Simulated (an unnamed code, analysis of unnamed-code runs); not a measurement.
# H centre (neutral interstitial F) in CaF2: hyperfine coupling, PBE

How near does this set-up come to the measured hyperfine coupling? Subject: H centre (neutral interstitial F) in CaF2. Set-up: PBE, 96-site cell, PBE lattice, 420 eV, k: the single point 1/4 1/4 1/4 then 2x2x2 shifted 0.5 0.5 0.5. The model is a cell of 96 host atoms with 1 F put in. The isotropic coupling follows from the spin density at the nucleus, the nuclear g-factor and the total spin. A local or semilocal functional is the cheapest first rung.

Measured beforehand: 19F on the interstitial side, contact part, printed as 230 G: 644.6 MHz, by EPR (spin resonance) (quoted in “Geometry and charge distribution of H centres in the fluorite structure”, 1981, S Parker, K S Song, C R A Catlow and A M Stoneham, quoting earlier work (1974)). 19F on the lattice side, contact part, printed as 221 G: 619.4 MHz, by EPR (spin resonance) (quoted in “Geometry and charge distribution of H centres in the fluorite structure”, 1981, S Parker, K S Song, C R A Catlow and A M Stoneham, quoting earlier work (1974)). The calculation is set beside it at the end.

Program: the unnamed code. Level of theory: plane-wave PAW DFT, PBE; relaxation of all atoms of a defect supercell. Results are calculated unless marked as measured.

## (1) The starting structure

The cell holds 97 atoms: 32 Ca and 65 F. Its edges and angles: a = 11.021 Å, b = 11.021 Å, c = 11.021 Å, α = 90.0°, β = 90.0°, γ = 90.0°. It derives from CaF2 (space group Fm-3m). Nearest the centre at fractional (0.333, 0.333, 0.333): F97 at 0.81 Å, F12 at 1.16 Å, Ca50 at 2.25 Å, Ca27 at 2.25 Å, Ca16 at 2.25 Å, F6 at 2.38 Å, F7 at 2.38 Å, F8 at 2.38 Å.

The host's primitive cell comes from a first run (plane-wave PAW DFT, PBE; relaxation of the host's cell and atoms): vectors of 3.896, 3.896 and 3.896 Å. That is 13.94 Å³ an atom, 2.7 % over the diffraction cell's volume. The supercell is built on it.

## (2) Relaxation, charge 0

Every later number rests on the structure around the defect, so the atoms are relaxed at the host's lattice first.

File relax/input.yaml:

```yaml
relax:
  f_tol: 0.02
  max_steps: 80
  escape_saddle: false
crystal:
  lattice:
    - [11.02087044, 0.0, 0.0]
    - [0.0, 11.02087044, 0.0]
    - [0.0, 0.0, 11.02087044]
  atoms:
    - { symbol: Ca, position: [0.0, 0.0, 0.0] }
    - { symbol: Ca, position: [0.0, 0.25, 0.25] }
    - { symbol: Ca, position: [0.25, 0.0, 0.25] }
    - { symbol: Ca, position: [0.25, 0.25, 0.0] }
    - { symbol: F, position: [0.125, 0.125, 0.125] }
    - { symbol: F, position: [0.125, 0.375, 0.375] }
    - { symbol: F, position: [0.375, 0.125, 0.375] }
    - { symbol: F, position: [0.375, 0.375, 0.125] }
    - { symbol: F, position: [0.125, 0.125, 0.375] }
    - { symbol: F, position: [0.125, 0.375, 0.125] }
    - { symbol: F, position: [0.375, 0.125, 0.125] }
    - { symbol: F, position: [0.393337934, 0.393337934, 0.393337934] }
[... 3 atom lines left out ...]
    - { symbol: Ca, position: [0.25, 0.25, 0.5] }
    - { symbol: F, position: [0.125, 0.125, 0.625] }
[... 2 atom lines left out ...]
    - { symbol: F, position: [0.375, 0.375, 0.625] }
[... 1 atom line left out ...]
    - { symbol: F, position: [0.125, 0.375, 0.625] }
    - { symbol: F, position: [0.375, 0.125, 0.625] }
    - { symbol: F, position: [0.375, 0.375, 0.875] }
[... 2 atom lines left out ...]
    - { symbol: Ca, position: [0.25, 0.5, 0.25] }
[... 1 atom line left out ...]
    - { symbol: F, position: [0.125, 0.625, 0.125] }
[... 1 atom line left out ...]
    - { symbol: F, position: [0.375, 0.625, 0.375] }
[... 1 atom line left out ...]
    - { symbol: F, position: [0.125, 0.625, 0.375] }
[... 1 atom line left out ...]
    - { symbol: F, position: [0.375, 0.625, 0.125] }
    - { symbol: F, position: [0.375, 0.875, 0.375] }
    - { symbol: Ca, position: [0.0, 0.5, 0.5] }
[... 1 atom line left out ...]
    - { symbol: Ca, position: [0.25, 0.5, 0.75] }
    - { symbol: Ca, position: [0.25, 0.75, 0.5] }
    - { symbol: F, position: [0.125, 0.625, 0.625] }
[... 5 atom lines left out ...]
    - { symbol: F, position: [0.375, 0.625, 0.625] }
[... 2 atom lines left out ...]
    - { symbol: Ca, position: [0.5, 0.25, 0.25] }
[... 2 atom lines left out ...]
    - { symbol: F, position: [0.625, 0.125, 0.125] }
    - { symbol: F, position: [0.625, 0.375, 0.375] }
[... 2 atom lines left out ...]
    - { symbol: F, position: [0.625, 0.125, 0.375] }
    - { symbol: F, position: [0.625, 0.375, 0.125] }
[... 1 atom line left out ...]
    - { symbol: F, position: [0.875, 0.375, 0.375] }
    - { symbol: Ca, position: [0.5, 0.0, 0.5] }
    - { symbol: Ca, position: [0.5, 0.25, 0.75] }
[... 1 atom line left out ...]
    - { symbol: Ca, position: [0.75, 0.25, 0.5] }
[... 5 atom lines left out ...]
    - { symbol: F, position: [0.625, 0.375, 0.625] }
[... 2 atom lines left out ...]
    - { symbol: Ca, position: [0.5, 0.5, 0.0] }
    - { symbol: Ca, position: [0.5, 0.75, 0.25] }
    - { symbol: Ca, position: [0.75, 0.5, 0.25] }
[... 1 atom line left out ...]
    - { symbol: F, position: [0.625, 0.625, 0.125] }
[... 3 atom lines left out ...]
    - { symbol: F, position: [0.625, 0.625, 0.375] }
[... 3 atom lines left out ...]
    - { symbol: Ca, position: [0.5, 0.5, 0.5] }
[... 11 atom lines left out ...]
    - { symbol: F, position: [0.290438, 0.290438, 0.290438] }
basis:
  ecutwfc: 420
  xc_grid: 2
hamiltonian:
  xc: pbe
kpoints:
  mp_grid: { grid: [1, 1, 1], shift: [0.25, 0.25, 0.25] }
magnetization:
  spin_polarized: true
  initial_magnetization: 1
  spin_locking: { lock_magnetization: hard }
scf:
  occupations: { method: fermi_dirac, width: 0.01 }
  max_iter: 120
output:
  forces: true
checkpoint:
  write: "../relax.run"
  compress: false
  write_wavefunctions: true
  write_every: 100000
```

The run is started by

```
> dft run input.yaml --threads 2 --pin off --max-ram 4710MiB --backend cpu --events-out ev --progress --plain --runs-dir out
```

Numbers of over 12 decimals in the logs are rounded to 6 here.

The log of the run:

```text
[... repeated set-up lines and file paths are left out, and long positions are rounded to six places ...]
Engine: dft, x86_64-unknown-linux-gnu
Pseudopotentials: kind: paw
Pseudopotential: Ca, paw, valence charge 10, recommended cutoff 420 eV (normal), Ca.paw
Pseudopotential: F, paw, valence charge 7, recommended cutoff 420 eV (normal), F.paw
Functional definition: PBE
  parameter kappa = 0.804
  parameter beta = 0.066725
  exchange = pbe_x(kappa = kappa, mu = beta*pi^2/3)
  correlation = pbe_c(beta = beta)
Crystal: 97 atoms, lattice volume = 1338.590 Å³
Basis set: ecut = 420 eV, 26145 PW (Γ), exchange–correlation on 150×150×150 points (8 copies of the dense FFT grid, shifted against one another)
Bands: 485, of which v1, the nominal top of the filled ones, is band 388 counted from 1 (387 counted from 0)
Symmetry: 6 space group operations
Space group: R3m (ITA 160), of the structure as read, at distance tolerance 1.1e-4 Å
Magnetic group: BNS 160.65 (UNI 1295), of the structure as read, at distance tolerance 1.1e-4 Å
k-points: 1
Non-local potential: Ca, projectors of the file, l = 0: 3, l = 1: 2, l = 2: 2
Non-local potential: F, projectors of the file, l = 0: 2, l = 1: 2, l = 2: 1
PAW form: soft (Blöchl's): semilocal exchange-correlation on the pseudo side does not see the compensation charge
PAW one-centre angular grid: Ca, 110 points (default); XC on 64 Gauss nodes
PAW one-centre angular grid: F, 110 points (default); XC on 64 Gauss nodes
Initial density: superposition of atomic densities (chi_scale 0.1, normalization cell, long waves kept (reshape's long-wave potential 0.35 eV rms))
Starting moments: Σ|m| = 1 μB on 97 of 97 sites
Initial wavefunctions: pseudopotential atomic-orbital guess
Functional: x = pbe(κ = 0.804, μ = 0.219515), c = pbe(β = 0.066725)
SCF iter   1: F=—  HF=-110977.589770 eV  |F-HF|=—  |Δ(HF+E_count)|=         —  Δρ=8.24e-2 (↑7.94e-2 ↓8.24e-2)  dr2=3.55e2  dr2_m=8.67e-1  M=1.000 μB ∫|m|=1.088 μB  β_m=0.30  ethr=3.10e-3  ⟨swp⟩=10.0  Hψ=5396  notcnv=0  defer=14
preconditioner: auto → Resta (q_TF=auto, 2.491 Å⁻¹)  ε∞=11.8  [insulator: Δε(μ)=0.475 eV  Ē_g=6.113 eV  σ=0.010 eV  W_gap=1.00  n_scr=364 (ndim 8)  ℏωp=20.1 eV  f_vac=0.000  D(μ)=0.00/eV (n_scr^D=0)  ε∞_Penn≈11.8]
spin=Collinear: Resta preconditioning applied to the charge; magnetization (m = ρ↑ − ρ↓) channel mixes plain (no charge-response kernel on spin).
SCF iter   2: F=—  HF=-110905.559801 eV  |F-HF|=—  |Δ(HF+E_count)|=    7.20e1  Δρ=3.23e-2 (↑3.01e-2 ↓3.23e-2)  dr2=7.39e1  dr2_m=7.35e-1  M=1.000 μB ∫|m|=1.091 μB  β_m=0.39  ethr=3.10e-3  ⟨swp⟩=4.0  Hψ=1984  notcnv=0  defer=165
SCF iter   3: F=—  HF=-110885.547631 eV  |F-HF|=—  |Δ(HF+E_count)|=    2.00e1  Δρ=1.65e-2 (↑1.49e-2 ↓1.65e-2)  dr2=2.22e1  dr2_m=2.35e-1  M=1.000 μB ∫|m|=1.084 μB  β_m=0.63  ethr=3.10e-3  ⟨swp⟩=5.0  Hψ=1920  notcnv=0  defer=186
SCF iter   4: F=—  HF=-110877.830318 eV  |F-HF|=—  |Δ(HF+E_count)|=    7.72e0  Δρ=1.65e-2 (↑7.31e-3 ↓1.65e-2)  dr2=5.22e0  dr2_m=4.58e-1  M=1.000 μB ∫|m|=1.106 μB  β_m=0.59  ethr=2.86e-3  ⟨swp⟩=5.0  Hψ=1754  notcnv=0  defer=186
SCF iter   5: F=—  HF=-110877.330122 eV  |F-HF|=—  |Δ(HF+E_count)|=   5.00e-1  Δρ=5.26e-3 (↑4.11e-3 ↓5.26e-3)  dr2=1.06e0  dr2_m=1.95e-2  M=1.000 μB ∫|m|=1.092 μB  β_m=0.67  ethr=6.74e-4  ⟨swp⟩=5.5  Hψ=1863  notcnv=0  defer=184
SCF iter   6: F=—  HF=-110877.491481 eV  |F-HF|=—  |Δ(HF+E_count)|=   1.61e-1  Δρ=2.07e-3 (↑2.07e-3 ↓2.05e-3)  dr2=3.02e-1  dr2_m=2.11e-4  M=1.000 μB ∫|m|=1.092 μB  β_m=0.66  ethr=1.37e-4  ⟨swp⟩=6.5  Hψ=1878  notcnv=0  defer=183
SCF iter   7: F=—  HF=-110877.570202 eV  |F-HF|=—  |Δ(HF+E_count)|=   7.87e-2  Δρ=1.01e-3 (↑7.41e-4 ↓1.01e-3)  dr2=6.61e-2  dr2_m=1.44e-3  M=1.000 μB ∫|m|=1.089 μB  β_m=0.83  ethr=3.90e-5  ⟨swp⟩=5.5  Hψ=1545  notcnv=0  defer=189
SCF iter   8: F=—  HF=-110877.643589 eV  |F-HF|=—  |Δ(HF+E_count)|=   7.34e-2  Δρ=5.23e-4 (↑3.95e-4 ↓5.23e-4)  dr2=1.35e-2  dr2_m=2.06e-4  M=1.000 μB ∫|m|=1.087 μB  β_m=0.85  ethr=8.52e-6  ⟨swp⟩=6.0  Hψ=1877  notcnv=0  defer=189
SCF iter   9: F=—  HF=-110877.648959 eV  |F-HF|=—  |Δ(HF+E_count)|=   5.37e-3  Δρ=2.78e-4 (↑2.36e-4 ↓2.78e-4)  dr2=4.84e-3  dr2_m=1.69e-5  M=1.000 μB ∫|m|=1.087 μB  β_m=0.79  ethr=1.74e-6  ⟨swp⟩=5.5  Hψ=1540  notcnv=0  defer=189
SCF iter  10: F=—  HF=-110877.644503 eV  |F-HF|=—  |Δ(HF+E_count)|=   4.46e-3  Δρ=1.28e-4 (↑8.57e-5 ↓1.28e-4)  dr2=1.51e-3  dr2_m=2.94e-5  M=1.000 μB ∫|m|=1.087 μB  β_m=0.89  ethr=6.25e-7  ⟨swp⟩=5.0  Hψ=1657  notcnv=0  defer=185
SCF iter  11: F=—  HF=-110877.644134 eV  |F-HF|=—  |Δ(HF+E_count)|=   3.69e-4  Δρ=5.55e-5 (↑4.89e-5 ↓5.55e-5)  dr2=3.53e-4  dr2_m=1.70e-6  M=1.000 μB ∫|m|=1.087 μB  β_m=0.93  ethr=1.95e-7  ⟨swp⟩=5.0  Hψ=1504  notcnv=0  defer=187
SCF iter  12: F=—  HF=-110877.644118 eV  |F-HF|=—  |Δ(HF+E_count)|=   1.59e-5  Δρ=6.82e-5 (↑5.61e-5 ↓6.82e-5)  dr2=1.44e-4  dr2_m=3.32e-6  M=1.000 μB ∫|m|=1.087 μB  β_m=0.79  ethr=4.56e-8  ⟨swp⟩=3.0  Hψ=1697  notcnv=0  defer=185
SCF iter  13: F=—  HF=-110877.644115 eV  |F-HF|=—  |Δ(HF+E_count)|=   2.66e-6  Δρ=1.71e-5 (↑1.44e-5 ↓1.71e-5)  dr2=1.84e-5  dr2_m=5.61e-7  M=1.000 μB ∫|m|=1.087 μB  β_m=0.90  ethr=1.85e-8  ⟨swp⟩=3.0  Hψ=1600  notcnv=0  defer=185
SCF iter  14: F=-110877.644144 eV  HF=-110877.644146 eV  |F-HF|=2.22e-6  |Δ(HF+E_count)|=   3.08e-5  Δρ=9.68e-6 (↑8.37e-6 ↓9.68e-6)  dr2=3.49e-6  dr2_m=5.71e-8  M=1.000 μB ∫|m|=1.087 μB  ethr=1.29e-9  ⟨swp⟩=3.0  Hψ=2303  notcnv=0
SCF 1 converged in 14 iterations: F = -110877.644144 eV  dr2 = 3.49e-6
  greatest PAW one-centre occupation: 0.995 electrons in one spin orbital (limit 2), on the Ca atom at site 84 (counted from 0), in its partial waves of l = 0
relax step   1: F+E_penalty+E_count = -110877.64414394 eV  Δ(F+E_penalty+E_count) = +0.000e0 eV  max|allowed force component| = 1.318e0 eV/Å  Δτ_max = 0.0000 Å  (14 SCF iters, dr2 threshold 1.00e-5 eV, accepted)
[... the SCF cycles and remarks between the steps are left out from here to the last step ...]
relax step   2: F+E_penalty+E_count = -110878.16136917 eV  Δ(F+E_penalty+E_count) = -5.172e-1 eV  max|allowed force component| = 6.756e-1 eV/Å  Δτ_max = 0.1818 Å  (8 SCF iters, dr2 threshold 1.00e-4 eV, accepted)
relax step   3: F+E_penalty+E_count = -110878.38719554 eV  Δ(F+E_penalty+E_count) = -2.258e-1 eV  max|allowed force component| = 4.008e-1 eV/Å  Δτ_max = 0.2000 Å  (8 SCF iters, dr2 threshold 2.85e-5 eV, accepted)
relax step   4: F+E_penalty+E_count = -110878.46409584 eV  Δ(F+E_penalty+E_count) = -7.690e-2 eV  max|allowed force component| = 1.256e-1 eV/Å  Δτ_max = 0.1803 Å  (8 SCF iters, dr2 threshold 4.22e-5 eV, accepted)
relax step   5: F+E_penalty+E_count = -110878.48391449 eV  Δ(F+E_penalty+E_count) = -1.982e-2 eV  max|allowed force component| = 3.685e-2 eV/Å  Δτ_max = 0.0626 Å  (8 SCF iters, dr2 threshold 1.55e-6 eV, accepted)
relax step   6: F+E_penalty+E_count = -110878.43920183 eV  Δ(F+E_penalty+E_count) = +4.471e-2 eV  max|allowed force component| = 2.247e-1 eV/Å  Δτ_max = 0.0937 Å  (10 SCF iters, rejected (line search))
SCF iter   1: F=—  HF=-110878.532528 eV  |F-HF|=—  |Δ(HF+E_count)|=         —  Δρ=3.09e-3 (↑1.80e-3 ↓3.09e-3)  dr2=1.97e-1  dr2_m=2.31e-2  M=1.000 μB ∫|m|=1.092 μB  β_m=0.30  ethr=1.86e-4  ⟨swp⟩=7.0  Hψ=3042  notcnv=0  defer=167
SCF iter   2: F=—  HF=-110878.506089 eV  |F-HF|=—  |Δ(HF+E_count)|=   2.64e-2  Δρ=1.91e-3 (↑1.20e-3 ↓1.91e-3)  dr2=6.94e-2  dr2_m=9.20e-3  M=1.000 μB ∫|m|=1.092 μB  β_m=0.49  ethr=2.54e-5  ⟨swp⟩=2.0  Hψ=1836  notcnv=0  defer=185
SCF iter   3: F=—  HF=-110878.496987 eV  |F-HF|=—  |Δ(HF+E_count)|=   9.10e-3  Δρ=1.01e-3 (↑3.99e-4 ↓1.01e-3)  dr2=1.76e-2  dr2_m=2.35e-3  M=1.000 μB ∫|m|=1.092 μB  β_m=0.45  ethr=8.96e-6  ⟨swp⟩=4.0  Hψ=1514  notcnv=0  defer=186
SCF iter   4: F=—  HF=-110878.495143 eV  |F-HF|=—  |Δ(HF+E_count)|=   1.84e-3  Δρ=2.74e-4 (↑1.70e-4 ↓2.74e-4)  dr2=1.21e-3  dr2_m=1.49e-4  M=1.000 μB ∫|m|=1.092 μB  β_m=0.52  ethr=2.27e-6  ⟨swp⟩=2.0  Hψ=1503  notcnv=0  defer=186
SCF iter   5: F=—  HF=-110878.495158 eV  |F-HF|=—  |Δ(HF+E_count)|=   1.58e-5  Δρ=1.37e-4 (↑7.23e-5 ↓1.37e-4)  dr2=3.57e-4  dr2_m=3.20e-5  M=1.000 μB ∫|m|=1.092 μB  β_m=0.50  ethr=1.56e-7  ⟨swp⟩=2.0  Hψ=1496  notcnv=0  defer=186
SCF iter   6: F=—  HF=-110878.495129 eV  |F-HF|=—  |Δ(HF+E_count)|=   2.90e-5  Δρ=4.41e-5 (↑2.89e-5 ↓4.41e-5)  dr2=3.58e-5  dr2_m=3.63e-6  M=1.000 μB ∫|m|=1.092 μB  β_m=0.56  ethr=4.61e-8  ⟨swp⟩=2.0  Hψ=1496  notcnv=0  defer=186
SCF iter   7: F=—  HF=-110878.490966 eV  |F-HF|=—  |Δ(HF+E_count)|=   4.16e-3  Δρ=2.45e-5 (↑1.38e-5 ↓2.45e-5)  dr2=1.20e-5  dr2_m=1.38e-6  M=1.000 μB ∫|m|=1.092 μB  β_m=0.63  ethr=4.62e-9  ⟨swp⟩=2.0  Hψ=1673  notcnv=0  defer=186
SCF iter   8: F=—  HF=-110878.490971 eV  |F-HF|=—  |Δ(HF+E_count)|=   5.06e-6  Δρ=5.35e-6 (↑4.21e-6 ↓5.35e-6)  dr2=5.78e-7  dr2_m=3.52e-8  M=1.000 μB ∫|m|=1.092 μB  β_m=0.67  ethr=1.55e-9  ⟨swp⟩=2.0  Hψ=1495  notcnv=0  defer=186
SCF iter   9: F=—  HF=-110878.490971 eV  |F-HF|=—  |Δ(HF+E_count)|=   2.20e-7  Δρ=1.98e-6 (↑1.81e-6 ↓1.98e-6)  dr2=1.20e-7  dr2_m=4.22e-9  M=1.000 μB ∫|m|=1.092 μB  β_m=0.74  ethr=1.29e-11  ⟨swp⟩=3.0  Hψ=2514  notcnv=0
SCF iter  10: F=-110878.490971 eV  HF=-110878.490971 eV  |F-HF|=2.84e-9  |Δ(HF+E_count)|=   1.10e-7  Δρ=1.18e-6 (↑9.96e-7 ↓1.18e-6)  dr2=3.93e-8  dr2_m=1.25e-9  M=1.000 μB ∫|m|=1.092 μB  ethr=1.29e-11  ⟨swp⟩=3.0  Hψ=2464  notcnv=0
SCF 7 converged in 10 iterations: F = -110878.490971 eV  dr2 = 3.93e-8
relax step   7: F+E_penalty+E_count = -110878.49097117 eV  Δ(F+E_penalty+E_count) = -7.057e-3 eV  max|allowed force component| = 1.674e-2 eV/Å  Δτ_max = 0.0413 Å  (10 SCF iters, accepted)
NSCF: frozen V_eff on 1 k-points
the band table was solved once a step of the walk had ended and its energy, with any forces and stress, was formed, with the checks that follow a solve (3834 applications of the Hamiltonian). They found nothing against the state; [...]
SCF converged after 10 iterations
Stability checked in part: among states of this total moment the steps that led to this state did not find it unstable. No probe was made; neither looks for a lower state of another moment (fixed_total_moment; see scf.lower_state_search)
Magnetization: 1.0000 μB (388.0000 up, 387.0000 down)
Absolute magnetization: 1.0941 μB (∫|ρ↑−ρ↓|, with the PAW one-centre terms)
Spin contamination: 0.0020 ħ² per cell (⟨S²⟩ above its minimum at these occupations)
Per-site moments (μB) at R_I (Å): [(0.000506596, 0.978990), (-0.000437533, 0.975250), (-0.000437533, 0.975250), [... 94 left out ...]
Free energy (F): -110878.490971 eV
Harris-Foulkes:  -110878.490971 eV  (|F-HF|=2.84e-9)
Internal energy: -110878.490971 eV  (E = F + TS)
E sigma→0 (E₀):  -110878.490971 eV
Fermi energy:    3.375061 (↑ 6.871014, ↓ 3.375042) eV
--- Per-component energies (eV) ---
  E_band       = -6164.596491
  E_kinetic    = 22384.146765
  E_local      = -58333.081972  (includes V_loc(G=0)·N_el)
  E_nonlocal   = 6795.126934
  E_hartree    = 20777.814554
  E_xc         = -9641.128081
  E_vxc        = -12206.436202  (∫ρ·V_xc dr)
  E_paw        = -40502.537793  (= ΣΔE_a)
  E_vpaw       = -6360.115718  (= ΣTr[D̂ρ^β])
  E_aug_tail   = 0.132926  (compensation charges beyond the density's cutoff)
  E_ewald      = -52358.964305
  E_smearing   = -0.000000  (= −TS)
  E_closure    = 0.000000  (closes the sum)
  Σ components = -110878.490971   (vs F -110878.490971, Δ=0.00e0)
--- Forces (eV/Å), atoms counted from 1 ---
  atom   1  Ca    -0.01164268    -0.01164268    -0.01164268
  atom   2  Ca    -0.00822236     0.00507939     0.00507939
  [... 3 atoms left out ...]
  atom   6  F      0.00068019    -0.00355619    -0.00355619
  atom   7  F     -0.00355619     0.00068019    -0.00355619
  atom   8  F     -0.00355619    -0.00355619     0.00068019
  [... 1 atom left out ...]
  atom  10  F     -0.00037527    -0.00253428    -0.00037527
  [... 1 atom left out ...]
  atom  12  F      0.01549262     0.01549262     0.01549262
  [... 3 atoms left out ...]
  atom  16  Ca     0.00280582     0.00280582     0.00265112
  [... 10 atoms left out ...]
  atom  27  Ca     0.00280582     0.00265112     0.00280582
  [... 22 atoms left out ...]
  atom  50  Ca     0.00265112     0.00280582     0.00280582
  [... 34 atoms left out ...]
  atom  85  Ca    -0.00464038    -0.00464038    -0.00464038
  [... 11 atoms left out ...]
  atom  97  F     -0.01509744    -0.01509744    -0.01509744
  max |Σ_I F_I| component: 2.68e-5 eV/Å
--- Band table (eV) ---
  k-point 0 ↑: bands = ["-33.1320", "-33.1253", "-33.1253", "-33.0807", [... 477 left out ...] "13.0587", "13.0646", "13.0646", "13.1343"]
  k-point 0 ↓: bands = ["-33.1331", "-33.1264", "-33.1264", "-33.0813", [... 477 left out ...] "13.0637", "13.0658", "13.0658", "13.1345"]
--- Relaxed structure (7 steps of the walk, 6 accepted, 0 SCFs on fresh bases) ---
  F+E_penalty+E_count = -110878.49097117 eV   max|allowed force component| = 1.674e-2 eV/Å
  atoms:
    - { symbol: Ca, position: [0.001043, 0.001043, 0.001043] }
    - { symbol: Ca, position: [0.001732, 0.253325, 0.253325] }
    [... 3 atoms left out ...]
    - { symbol: F, position: [0.113914, 0.382622, 0.382622] }
    - { symbol: F, position: [0.382622, 0.113914, 0.382622] }
    - { symbol: F, position: [0.382622, 0.382622, 0.113914] }
    [... 1 atom left out ...]
    - { symbol: F, position: [0.119976, 0.381742, 0.119976] }
    [... 1 atom left out ...]
    - { symbol: F, position: [0.370298, 0.370298, 0.370298] }
    [... 3 atoms left out ...]
    - { symbol: Ca, position: [0.245335, 0.245335, 0.499566] }
    [... 10 atoms left out ...]
    - { symbol: Ca, position: [0.245335, 0.499566, 0.245335] }
    [... 22 atoms left out ...]
    - { symbol: Ca, position: [0.499566, 0.245335, 0.245335] }
    [... 34 atoms left out ...]
    - { symbol: Ca, position: [0.504308, 0.504308, 0.504308] }
    [... 11 atoms left out ...]
    - { symbol: F, position: [0.261283, 0.261283, 0.261283] }
```

The job ended after 13 min (2 threads of Intel Xeon Platinum 8488C (Sapphire Rapids), shared host; peak memory 3.9 GiB).

[end of part 1 of 2]

[Logs are printed without paths, hosts, clocks, repeated set-up lines and the standing remarks that a program may print on its own settings, such as how far it seeks lower states.]

[Hosts, paths, dates, database ids (printed as entryN), source tags and the programs' standing remarks are cut or masked in the printed files.]

[For some hosts the program warned that the k-mesh of the response run may be too coarse for force constants and the static dielectric constant; such warnings are not shown here.]
